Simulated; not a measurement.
**InP (F-43m): cost and accuracy of phonon frequencies**

Wanted: the same phonon run on InP (F-43m) at several levels of theory.

Calculated with an electronic-structure code; DFT LDA, scalar-relativistic, plane waves, PAW; PAW set soft_1, in the first sound run; inputs show where later runs differ.

**What experiment says.**

“Effect of the Indentation Load on the Raman Spectra of the InP Crystal” (2022, pmc:9331096) reports for InP, zinc blende (B3), by confocal micro-Raman, 532 nm (undoped (001) wafer, vertical gradient freeze, not indented): Raman mode (TO) 306.9 ± 0.3 cm⁻¹ [TO mode is forbidden in backscattering from a (001) surface, so the line is weak].

Report form: the programs' logs are mostly left out.

The database entry behind the starting cell differs from later determinations by our own check (0.1 to 0.3 % short, probably kX units), so it need not match the best structure at ambient conditions.

In doubt: the program warns that the response may not be converged on this k-mesh (steps 4, 6, 8, 10), which bears on the force constants and all frequencies.

**1. The starting structure**

It takes space group F-43m (No. 216, cubic). The conventional cell has a = 5.861 Å, b = 5.861 Å, c = 5.861 Å, α = 90.00°, β = 90.00°, γ = 90.00°. Nearest to In lie 4 P at 2.54 Å. Nearest to P lie 4 In at 2.54 Å. Farther neighbours are not listed.

**2. Bringing the structure to rest**

Harmonic phonons are second derivatives at a point where the forces vanish, and they are wanted at zero stress, so atoms and cell are relaxed first.

input.yaml

```yaml
crystal:
  lattice:
    - [0.0, 2.9305, 2.9305]
    - [2.9305, 0.0, 2.9305]
    - [2.9305, 2.9305, 0.0]
  atoms:
    - { symbol: In, position: [0.0, 0.0, 0.0] }
    - { symbol: P, position: [0.25, 0.25, 0.25] }
kpoints:
  mp_grid: { grid: [10, 10, 10] }
hamiltonian:
  xc: lda
  pseudopotentials: { kind: paw, paw: { folder: soft_1 }, xc_functional: pbe }
scf:
  occupations: { method: gaussian, width: 0.02 }
output:
  forces: true
  stress: true
  eigenvalues: true
relax:
  adjacent_minimum: "off"
  f_tol: 0.005
  max_steps: 80
  cell: { stress_tol: 0.05 }
```

On the command line:

```sh
dft run input.yaml --threads 4 --pin off --max-ram 16384MiB --backend cpu --events-out ev --progress --plain --runs-dir out
```

Wall time 3.8 s (4 threads of Arm Neoverse V2, shared host); peak memory 0.34 GiB; 14 s of CPU time.

Relaxation path:

| step | energy less that of the first step (eV) | largest force component (eV/Å) | pressure (GPa) | volume (Å³) |
| --- | --- | --- | --- | --- |
| 1 | 0.0000 | 0.0000 | -1.20 | 50.33 |
| 2 | -0.0034 | 0.0000 | 0.19 | 49.32 |
| 3 | -0.0034 | 0.0000 | -0.01 | 49.46 |
| 4* | -0.0033 | 0.0000 | -0.01 | 49.46 |

Relaxation steps marked * repeat the geometry before them on a plane-wave basis chosen anew for their cell, so energy and pressure can jump there.

The run keeps the 24 symmetry operations that it works with, so distortions that break them were not tested.

| conventional cell, symmetrised | before | after | change |
| --- | --- | --- | --- |
| a (Å) | 5.861 | 5.827 | -0.6 % |
| b (Å) | 5.861 | 5.827 | -0.6 % |
| c (Å) | 5.861 | 5.827 | -0.6 % |
| volume (Å³/atom) | 25.17 | 24.73 | -1.7 % |

The relaxed structure:

```cif
data_structure
_symmetry_space_group_name_H-M 'P 1'
_symmetry_Int_Tables_number 1
_cell_length_a 4.1203
_cell_length_b 4.1203
_cell_length_c 4.1203
_cell_angle_alpha 60.000
_cell_angle_beta 60.000
_cell_angle_gamma 60.000
_cell_volume 49.46
loop_
_atom_site_label
_atom_site_type_symbol
_atom_site_fract_x
_atom_site_fract_y
_atom_site_fract_z
_atom_site_occupancy
In1 In 0.00000 0.00000 0.00000 1
P2 P 0.25000 0.25000 0.25000 1
```

This step gave:

- pressure: -0.007792 GPa
- gap on the k-mesh: 0.5747 eV
- volume per atom: 24.73 Å³
- direct gap on mesh: 0.5747 eV

In this step the volume went from 25.17 to 24.73 Å³/atom.

**3. Relaxing to small forces for the phonons, k-mesh 12×12×12**

Phonons need a cell at rest on their own settings, so the relaxation is repeated with tight tolerances on forces and stress on the k mesh and occupations of the first response run.

input.yaml, the sections that differ from step 2:

```yaml
crystal:
  lattice:
    - [0.0, 2.9134907638, 2.9134907638]
    - [2.9134907638, 0.0, 2.9134907638]
    - [2.9134907638, 2.9134907638, 0.0]
  atoms:
    - { symbol: In, position: [0.0, 0.0, 0.0] }
    - { symbol: P, position: [0.25, 0.25, 0.25] }
kpoints:
  mp_grid: { grid: [12, 12, 12] }
scf:
  occupations: { method: fixed }
relax:
  adjacent_minimum: "off"
  f_tol: 0.001
  max_steps: 60
  cell: { stress_tol: 0.01 }
# hamiltonian, output: as in step 2
```

Wall time 3.1 s (4 threads); peak memory 0.35 GiB.

Little changed from the start: no atom moved by 0.005 Å and no cell edge by 0.1 %.

This step gave:

* pressure: -0.003771 GPa
* gap on the k-mesh: 0.5749 eV
* direct gap on mesh: 0.5749 eV

The forces vanish by symmetry and the pressure is -0.004 GPa, within the tolerances set. The cell now holds 24.73 Å³/atom.

**4. A first phonon run**

The phonons are first tried on the mesh that the gap suggested.

Changes to input.yaml since step 3:

```diff
@@ -16,9 +16,7 @@
 output:
-  forces: true
-  stress: true
   eigenvalues: true
-relax:
-  adjacent_minimum: "off"
-  f_tol: 0.001
-  max_steps: 60
-  cell: { stress_tol: 0.01 }
+phonons:
+  method: dfpt
+  dielectric: true
+  rigid_motions: translations
+  raman: true
```

Wall time 3 min (4 threads); peak memory 1.6 GiB.

This step gave:

- sum-rule residual before enforcement: 1.13e-4 eV/Å²
- miss of the charge sum rule: 7.42e-4 e
- estimated error of the dielectric tensor: 0.03499
- estimated error of the Born charges: 0.01424 e
- point group: -43m
- highest optical mode at the zone centre (no LO-TO term): 303.6 cm⁻¹
- lowest optical zone-centre mode: 303.6 cm⁻¹
- mean high-frequency dielectric constant: 11.64
- largest Born charge (third of the trace): 2.464 e
- mean static dielectric constant: 14.33
- top of the zone-centre spectrum with the field: 336.8 cm⁻¹

The highest optical mode at Γ without the field comes at 303.6 cm⁻¹, but the log warns of the mesh: “the force constants stand on the 12×12×12 k-mesh, whose period is 9.91 times the interband length at k = (0.0000, 0.0000, 0.0000), direct gap 0.575 eV, under 14: take them and everything formed from them as unconverged”.

**5. Relaxing to small forces for the phonons, k-mesh 20×20×20**

The k mesh is raised to 20×20×20 since a zone-centre run on the first mesh warned that it was too coarse for the force constants, and the cell is relaxed again on it.

input.yaml, the sections that differ from step 4:

```yaml
kpoints:
  mp_grid: { grid: [20, 20, 20] }
output:
  forces: true
  stress: true
  eigenvalues: true
relax:
  adjacent_minimum: "off"
  f_tol: 0.001
  max_steps: 60
  cell: { stress_tol: 0.01 }
# crystal, hamiltonian, scf: as in step 4
# phonons: removed
```

Run time: 10 s. Hardware: 4 threads; peak memory 0.49 GiB; 38 s of CPU time.

Little changed from the start: no atom moved by 0.005 Å and no cell edge by 0.1 %.

This step gave:

```yaml
pressure: -3.00e-4 GPa
gap_on_the_k_mesh: 0.5750 eV
direct_gap_on_mesh: 0.5750 eV
```

The forces vanish by symmetry and the pressure is 0.000 GPa, within the tolerances set. The cell now holds 24.73 Å³/atom.

**6. Phonons at this level, cutoff 420 eV, k-mesh 20×20×20**

Phonons at the base level, against which the other rungs are read.

Changes to input.yaml since step 5:

```diff
@@ -16,9 +16,7 @@
 output:
-  forces: true
-  stress: true
   eigenvalues: true
-relax:
-  adjacent_minimum: "off"
-  f_tol: 0.001
-  max_steps: 60
-  cell: { stress_tol: 0.01 }
+phonons:
+  method: dfpt
+  dielectric: true
+  rigid_motions: translations
+  raman: true
```

Elapsed: 11 min, on 4 threads; peak memory 4.4 GiB; 44 min of CPU time.

Numbers from this step:

| Property | Result |
| --- | --- |
| sum-rule residual before enforcement | 1.20e-4 eV/Å² |
| miss of the charge sum rule | 7.54e-4 e |
| estimated error of the dielectric tensor | 0.03477 |
| estimated error of the Born charges | 0.01422 e |

Without the LO-TO term. Patterns of degenerate modes are one choice out of their space. The modes at Γ (shares of kinetic energy by element, %):

| mode | frequency (cm⁻¹) | symmetry | In % | P % |
| --- | --- | --- | --- | --- |
| 1 | 0.0 | acoustic | 79 | 21 |
| 2 | 0.0 | acoustic | 79 | 21 |
| 3 | 0.0 | acoustic | 79 | 21 |
| 4 | 303.6 | T2 | 21 | 79 |
| 5 | 303.6 | T2 | 21 | 79 |
| 6 | 303.6 | T2 | 21 | 79 |

Displacements in mode 4 (303.6 cm⁻¹), the largest set to 1:
```
In1  0.00  0.00 -0.27
P2   0.00  0.00  1.00
```

Optical modes at the zone centre, without and with the macroscopic field of the longitudinal modes; each column is sorted by frequency, so a row need not hold one and the same mode. Modes with and without the field, by row:

| rank among optical modes | no field (cm⁻¹) | q along (1, 0, 0) (cm⁻¹) |
| --- | --- | --- |
| 1 | 303.6 | 303.6 |
| 2 | 303.6 | 303.6 |
| 3 | 303.6 | 336.8 |

High-frequency dielectric tensor:

```
11.64  0.00  0.00
 0.00 11.64  0.00
 0.00  0.00 11.64
```

Born charge (rows field, columns displacement) (e), principal values of the symmetric part by kind of site:

| atom | atoms with these values | low | middle | high | mean |
| --- | --- | --- | --- | --- | --- |
| In1 | 1 | 2.46 | 2.46 | 2.46 | 2.46 |
| P2 | 1 | -2.46 | -2.46 | -2.46 | -2.46 |

In full for In1:

```
2.46 0.00 0.00
0.00 2.46 0.00
0.00 0.00 2.46
```

Transverse modes. Infrared lines, with heights relative to the strongest:

| position (cm⁻¹) | label | relative intensity |
| --- | --- | --- |
| 304 | T2 | 100 |

Activity x (w_L - w)^4 (n + 1)/w, 532 nm, 300 K; the tensors are static ones, while 532 nm light lies above the computed direct gap, where resonance would change the heights; modes without the macroscopic field alone. Raman lines, with heights relative to the strongest:

| position (cm⁻¹) | label | relative intensity |
| --- | --- | --- |
| 304 | T2 | 100 |

The highest optical mode at Γ without the field is now 303.6 cm⁻¹, -0.0 cm⁻¹ against the first mesh.

The log warns of the k mesh: “the force constants stand on the 20×20×20 k-mesh, whose period is 11.28 times the interband length at k = (0.0000, 0.0000, 0.0000), direct gap 0.575 eV, under 14: take them and everything formed from them as unconverged”.

**7. Relaxation at the next level, cutoff 420 eV, k-mesh 20×20×20**

PBE is the common GGA; it tends to give cells a little large. The cell is relaxed at this level first, starting from the base cell; the level goes from LDA, PAW; PAW set soft_1 to PBE, PAW; PAW set soft_1.

This step: DFT PBE, scalar-relativistic, plane waves, PAW; PAW set soft_1.

input.yaml, the sections that differ from step 6:

```yaml
hamiltonian:
  xc: pbe
  pseudopotentials: { kind: paw, paw: { folder: soft_1 } }
output:
  forces: true
  stress: true
  eigenvalues: true
relax:
  adjacent_minimum: "off"
  f_tol: 0.001
  max_steps: 60
  cell: { stress_tol: 0.01 }
# crystal, kpoints, scf: as in step 6
# phonons: removed
```

Elapsed: 23 s, on 4 threads; peak memory 0.5 GiB.

Relaxation path:

| step | energy less that of the first step (eV) | largest force component (eV/Å) | pressure (GPa) | volume (Å³) |
| --- | --- | --- | --- | --- |
| 1 | 0.0000 | 0.0000 | 4.71 | 49.46 |
| 2 | -0.0470 | 0.0000 | -0.36 | 53.25 |
| 3 | -0.0474 | 0.0000 | -0.04 | 52.96 |
| 4 | -0.0474 | 0.0000 | 0.00 | 52.93 |
| 5* | -0.0478 | 0.0000 | 0.00 | 52.93 |

Relaxation steps marked * repeat the geometry before them on a plane-wave basis chosen anew for their cell, so energy and pressure can jump there.

Forces are held to the 24 operations that the run works with; a distortion that breaks them can't arise in this run.

| conventional cell, symmetrised | before | after | change |
| --- | --- | --- | --- |
| a (Å) | 5.827 | 5.960 | +2.3 % |
| b (Å) | 5.827 | 5.960 | +2.3 % |
| c (Å) | 5.827 | 5.960 | +2.3 % |
| volume (Å³/atom) | 24.73 | 26.46 | +7.0 % |

The relaxed structure:

```cif
data_structure
_symmetry_space_group_name_H-M 'P 1'
_symmetry_Int_Tables_number 1
_cell_length_a 4.2143
_cell_length_b 4.2143
_cell_length_c 4.2143
_cell_angle_alpha 60.000
_cell_angle_beta 60.000
_cell_angle_gamma 60.000
_cell_volume 52.93
loop_
_atom_site_label
_atom_site_type_symbol
_atom_site_fract_x
_atom_site_fract_y
_atom_site_fract_z
_atom_site_occupancy
In1 In 0.00000 0.00000 0.00000 1
P2 P 0.25000 0.25000 0.25000 1
```

Numbers from this step:

```yaml
pressure: -3.48e-4 GPa
gap_on_the_k_mesh: 0.4402 eV
volume_per_atom: 26.46 Å³
direct_gap_on_mesh: 0.4402 eV
```

The volume is 26.46 Å³/atom, +7.0 % against the base level.

**8. Phonons at this level, cutoff 420 eV, k-mesh 20×20×20 (run 2)**

Phonons at this level's own cell.

input.yaml, the sections that differ from step 7:

```yaml
crystal:
  lattice:
    - [0.0, 2.9799790871, 2.9799790871]
    - [2.9799790871, 0.0, 2.9799790871]
    - [2.9799790871, 2.9799790871, 0.0]
  atoms:
    - { symbol: In, position: [0.0, 0.0, 0.0] }
    - { symbol: P, position: [0.25, 0.25, 0.25] }
output:
  eigenvalues: true
phonons:
  method: dfpt
  dielectric: true
  rigid_motions: translations
# kpoints, hamiltonian, scf: as in step 7
# relax: removed
```

Elapsed: 2.5 min, on 4 threads; peak memory 3 GiB.

The highest optical mode at the zone centre (no LO-TO term) is 284.1 cm⁻¹, -19.5 cm⁻¹ against the base run, at a volume +7.0 % from the base.

The log warns of the k mesh: “the force constants stand on the 20×20×20 k-mesh, whose period is 10.48 times the interband length at k = (0.0000, 0.0000, 0.0000), direct gap 0.440 eV, under 14: take them and everything formed from them as unconverged”.

**9. Relaxation at the next level, cutoff 420 eV, k-mesh 20×20×20 (run 2)**

PBE is the common GGA; it tends to give cells a little large. A dispersion correction is added, which pulls weakly bound parts together and so changes the cell and the soft modes. The cell is relaxed at this level first, starting from the base cell; the level goes from LDA, PAW; PAW set soft_1 to PBE+D3(BJ), PAW; PAW set soft_1. More than one thing changes, so a shift can't be laid on one alone.

This step: DFT PBE+D3(BJ), scalar-relativistic, plane waves, PAW; PAW set soft_1.

input.yaml

```yaml
crystal:
  lattice:
    - [0.0, 2.9134907638, 2.9134907638]
    - [2.9134907638, 0.0, 2.9134907638]
    - [2.9134907638, 2.9134907638, 0.0]
  atoms:
    - { symbol: In, position: [0.0, 0.0, 0.0] }
    - { symbol: P, position: [0.25, 0.25, 0.25] }
kpoints:
  mp_grid: { grid: [20, 20, 20] }
hamiltonian:
  xc: pbe
  dispersion: d3bj
  pseudopotentials: { kind: paw, paw: { folder: soft_1 } }
scf:
  occupations: { method: fixed }
output:
  forces: true
  stress: true
  eigenvalues: true
relax:
  adjacent_minimum: "off"
  f_tol: 0.001
  max_steps: 60
  cell: { stress_tol: 0.01 }
```

The job ended after 23 s (4 threads; peak memory 0.5 GiB).

Step by step:

| step | energy less that of the first step (eV) | largest force component (eV/Å) | pressure (GPa) | volume (Å³) |
| --- | --- | --- | --- | --- |
| 1 | 0.0000 | 0.0000 | 2.43 | 49.46 |
| 2 | -0.0123 | 0.0000 | -0.24 | 51.39 |
| 3 | -0.0125 | 0.0000 | -0.01 | 51.20 |
| 4 | -0.0125 | 0.0000 | 0.00 | 51.19 |
| 5* | -0.0127 | 0.0000 | 0.00 | 51.19 |

Relaxation steps marked * repeat the geometry before them on a plane-wave basis chosen anew for their cell, so energy and pressure can jump there.

The run keeps the 24 symmetry operations that it works with, so distortions that break them were not tested.

| conventional cell, symmetrised | before | after | change |
| --- | --- | --- | --- |
| a (Å) | 5.827 | 5.894 | +1.2 % |
| b (Å) | 5.827 | 5.894 | +1.2 % |
| c (Å) | 5.827 | 5.894 | +1.2 % |
| volume (Å³/atom) | 24.73 | 25.60 | +3.5 % |

The relaxed structure:

```cif
data_structure
_symmetry_space_group_name_H-M 'P 1'
_symmetry_Int_Tables_number 1
_cell_length_a 4.1678
_cell_length_b 4.1678
_cell_length_c 4.1678
_cell_angle_alpha 60.000
_cell_angle_beta 60.000
_cell_angle_gamma 60.000
_cell_volume 51.19
loop_
_atom_site_label
_atom_site_type_symbol
_atom_site_fract_x
_atom_site_fract_y
_atom_site_fract_z
_atom_site_occupancy
In1 In 0.00000 0.00000 0.00000 1
P2 P 0.25000 0.25000 0.25000 1
```

The volume is 25.60 Å³/atom, +3.5 % against the base level.

The cell grew by 3.5 % in volume.

**10. Phonons at this level, cutoff 420 eV, k-mesh 20×20×20 (run 3)**

input.yaml, the sections that differ from step 9:

```yaml
crystal:
  lattice:
    - [0.0, 2.9470811851, 2.9470811851]
    - [2.9470811851, 0.0, 2.9470811851]
    - [2.9470811851, 2.9470811851, 0.0]
  atoms:
    - { symbol: In, position: [0.0, 0.0, 0.0] }
    - { symbol: P, position: [0.25, 0.25, 0.25] }
output:
  eigenvalues: true
phonons:
  method: dfpt
  dielectric: true
  rigid_motions: translations
# kpoints, hamiltonian, scf: as in step 9
# relax: removed
```

Wall time 2.4 min (4 threads); peak memory 3.1 GiB.

Without the LO-TO term. Patterns of degenerate modes are one choice out of their space. Modes at Γ, with each element's share of the kinetic energy:

| mode | frequency (cm⁻¹) | symmetry | In % | P % |
| --- | --- | --- | --- | --- |
| 1 | 0.0 | acoustic | 79 | 21 |
| 2 | 0.0 | acoustic | 79 | 21 |
| 3 | 0.0 | acoustic | 79 | 21 |
| 4 | 296.6 | T2 | 21 | 79 |
| 5 | 296.6 | T2 | 21 | 79 |
| 6 | 296.6 | T2 | 21 | 79 |

The highest optical mode at the zone centre (no LO-TO term) is 296.6 cm⁻¹, -7.1 cm⁻¹ against the base run, at a volume +3.5 % from the base.

The log warns of the k mesh: “the force constants stand on the 20×20×20 k-mesh, whose period is 11.65 times the interband length at k = (0.0000, 0.0000, 0.0000), direct gap 0.622 eV, under 14: take them and everything formed from them as unconverged”.

**11. Relaxation at the next level, cutoff 500 eV, k-mesh 20×20×20**

The meta-GGA r2SCAN uses the kinetic energy density and often gives cells nearer experiment than a GGA. The cell is relaxed at this level first, starting from the base cell; the level goes from LDA, PAW; PAW set soft_1 to r2SCAN, PAW; PAW set soft_1, with a cutoff of 500 eV.

This step: DFT r2SCAN, scalar-relativistic, plane waves, PAW; PAW set soft_1.

input.yaml

```yaml
crystal:
  lattice:
    - [0.0, 2.9134907638, 2.9134907638]
    - [2.9134907638, 0.0, 2.9134907638]
    - [2.9134907638, 2.9134907638, 0.0]
  atoms:
    - { symbol: In, position: [0.0, 0.0, 0.0] }
    - { symbol: P, position: [0.25, 0.25, 0.25] }
kpoints:
  mp_grid: { grid: [20, 20, 20] }
hamiltonian:
  xc: r2scan
  pseudopotentials: { kind: paw, paw: { folder: soft_1 } }
scf:
  occupations: { method: fixed }
output:
  forces: true
  stress: true
  eigenvalues: true
relax:
  adjacent_minimum: "off"
  f_tol: 0.001
  max_steps: 60
  cell: { stress_tol: 0.01 }
```

Run time: 54 s. Hardware: 4 threads; peak memory 0.74 GiB.

Relaxation path:

| step | energy less that of the first step (eV) | largest force component (eV/Å) | pressure (GPa) | volume (Å³) |
| --- | --- | --- | --- | --- |
| 1 | 0.0000 | 0.0000 | 3.09 | 49.46 |
| 2 | -0.0186 | 0.0000 | -0.49 | 51.92 |
| 3 | -0.0192 | 0.0000 | -0.04 | 51.57 |
| 4 | -0.0192 | 0.0000 | 0.00 | 51.54 |
| 5* | -0.0193 | 0.0000 | 0.00 | 51.54 |

Relaxation steps marked * repeat the geometry before them on a plane-wave basis chosen anew for their cell, so energy and pressure can jump there.

The run keeps the 24 symmetry operations that it works with, so distortions that break them were not tested.

| conventional cell, symmetrised | before | after | change |
| --- | --- | --- | --- |
| a (Å) | 5.827 | 5.908 | +1.4 % |
| b (Å) | 5.827 | 5.908 | +1.4 % |
| c (Å) | 5.827 | 5.908 | +1.4 % |
| volume (Å³/atom) | 24.73 | 25.77 | +4.2 % |

The relaxed structure:

```xyz
2
Lattice="0.0000 2.9538 2.9538 2.9538 0.0000 2.9538 2.9538 2.9538 0.0000" Properties=species:S:1:pos:R:3 pbc="T T T"
In    0.0000    0.0000    0.0000
P     1.4769    1.4769    1.4769
```

The volume is 25.77 Å³/atom, +4.2 % against the base level.

The cell grew by 4.2 % in volume.

[end of part 1 of 2]

[Logs are printed without paths, hosts, clocks, repeated set-up lines and the standing remarks that a program may print on its own settings, such as how far it seeks lower states.]

[Hosts, paths, dates, database ids (printed as entryN), source tags and the programs' standing remarks are cut or masked in the printed files.]
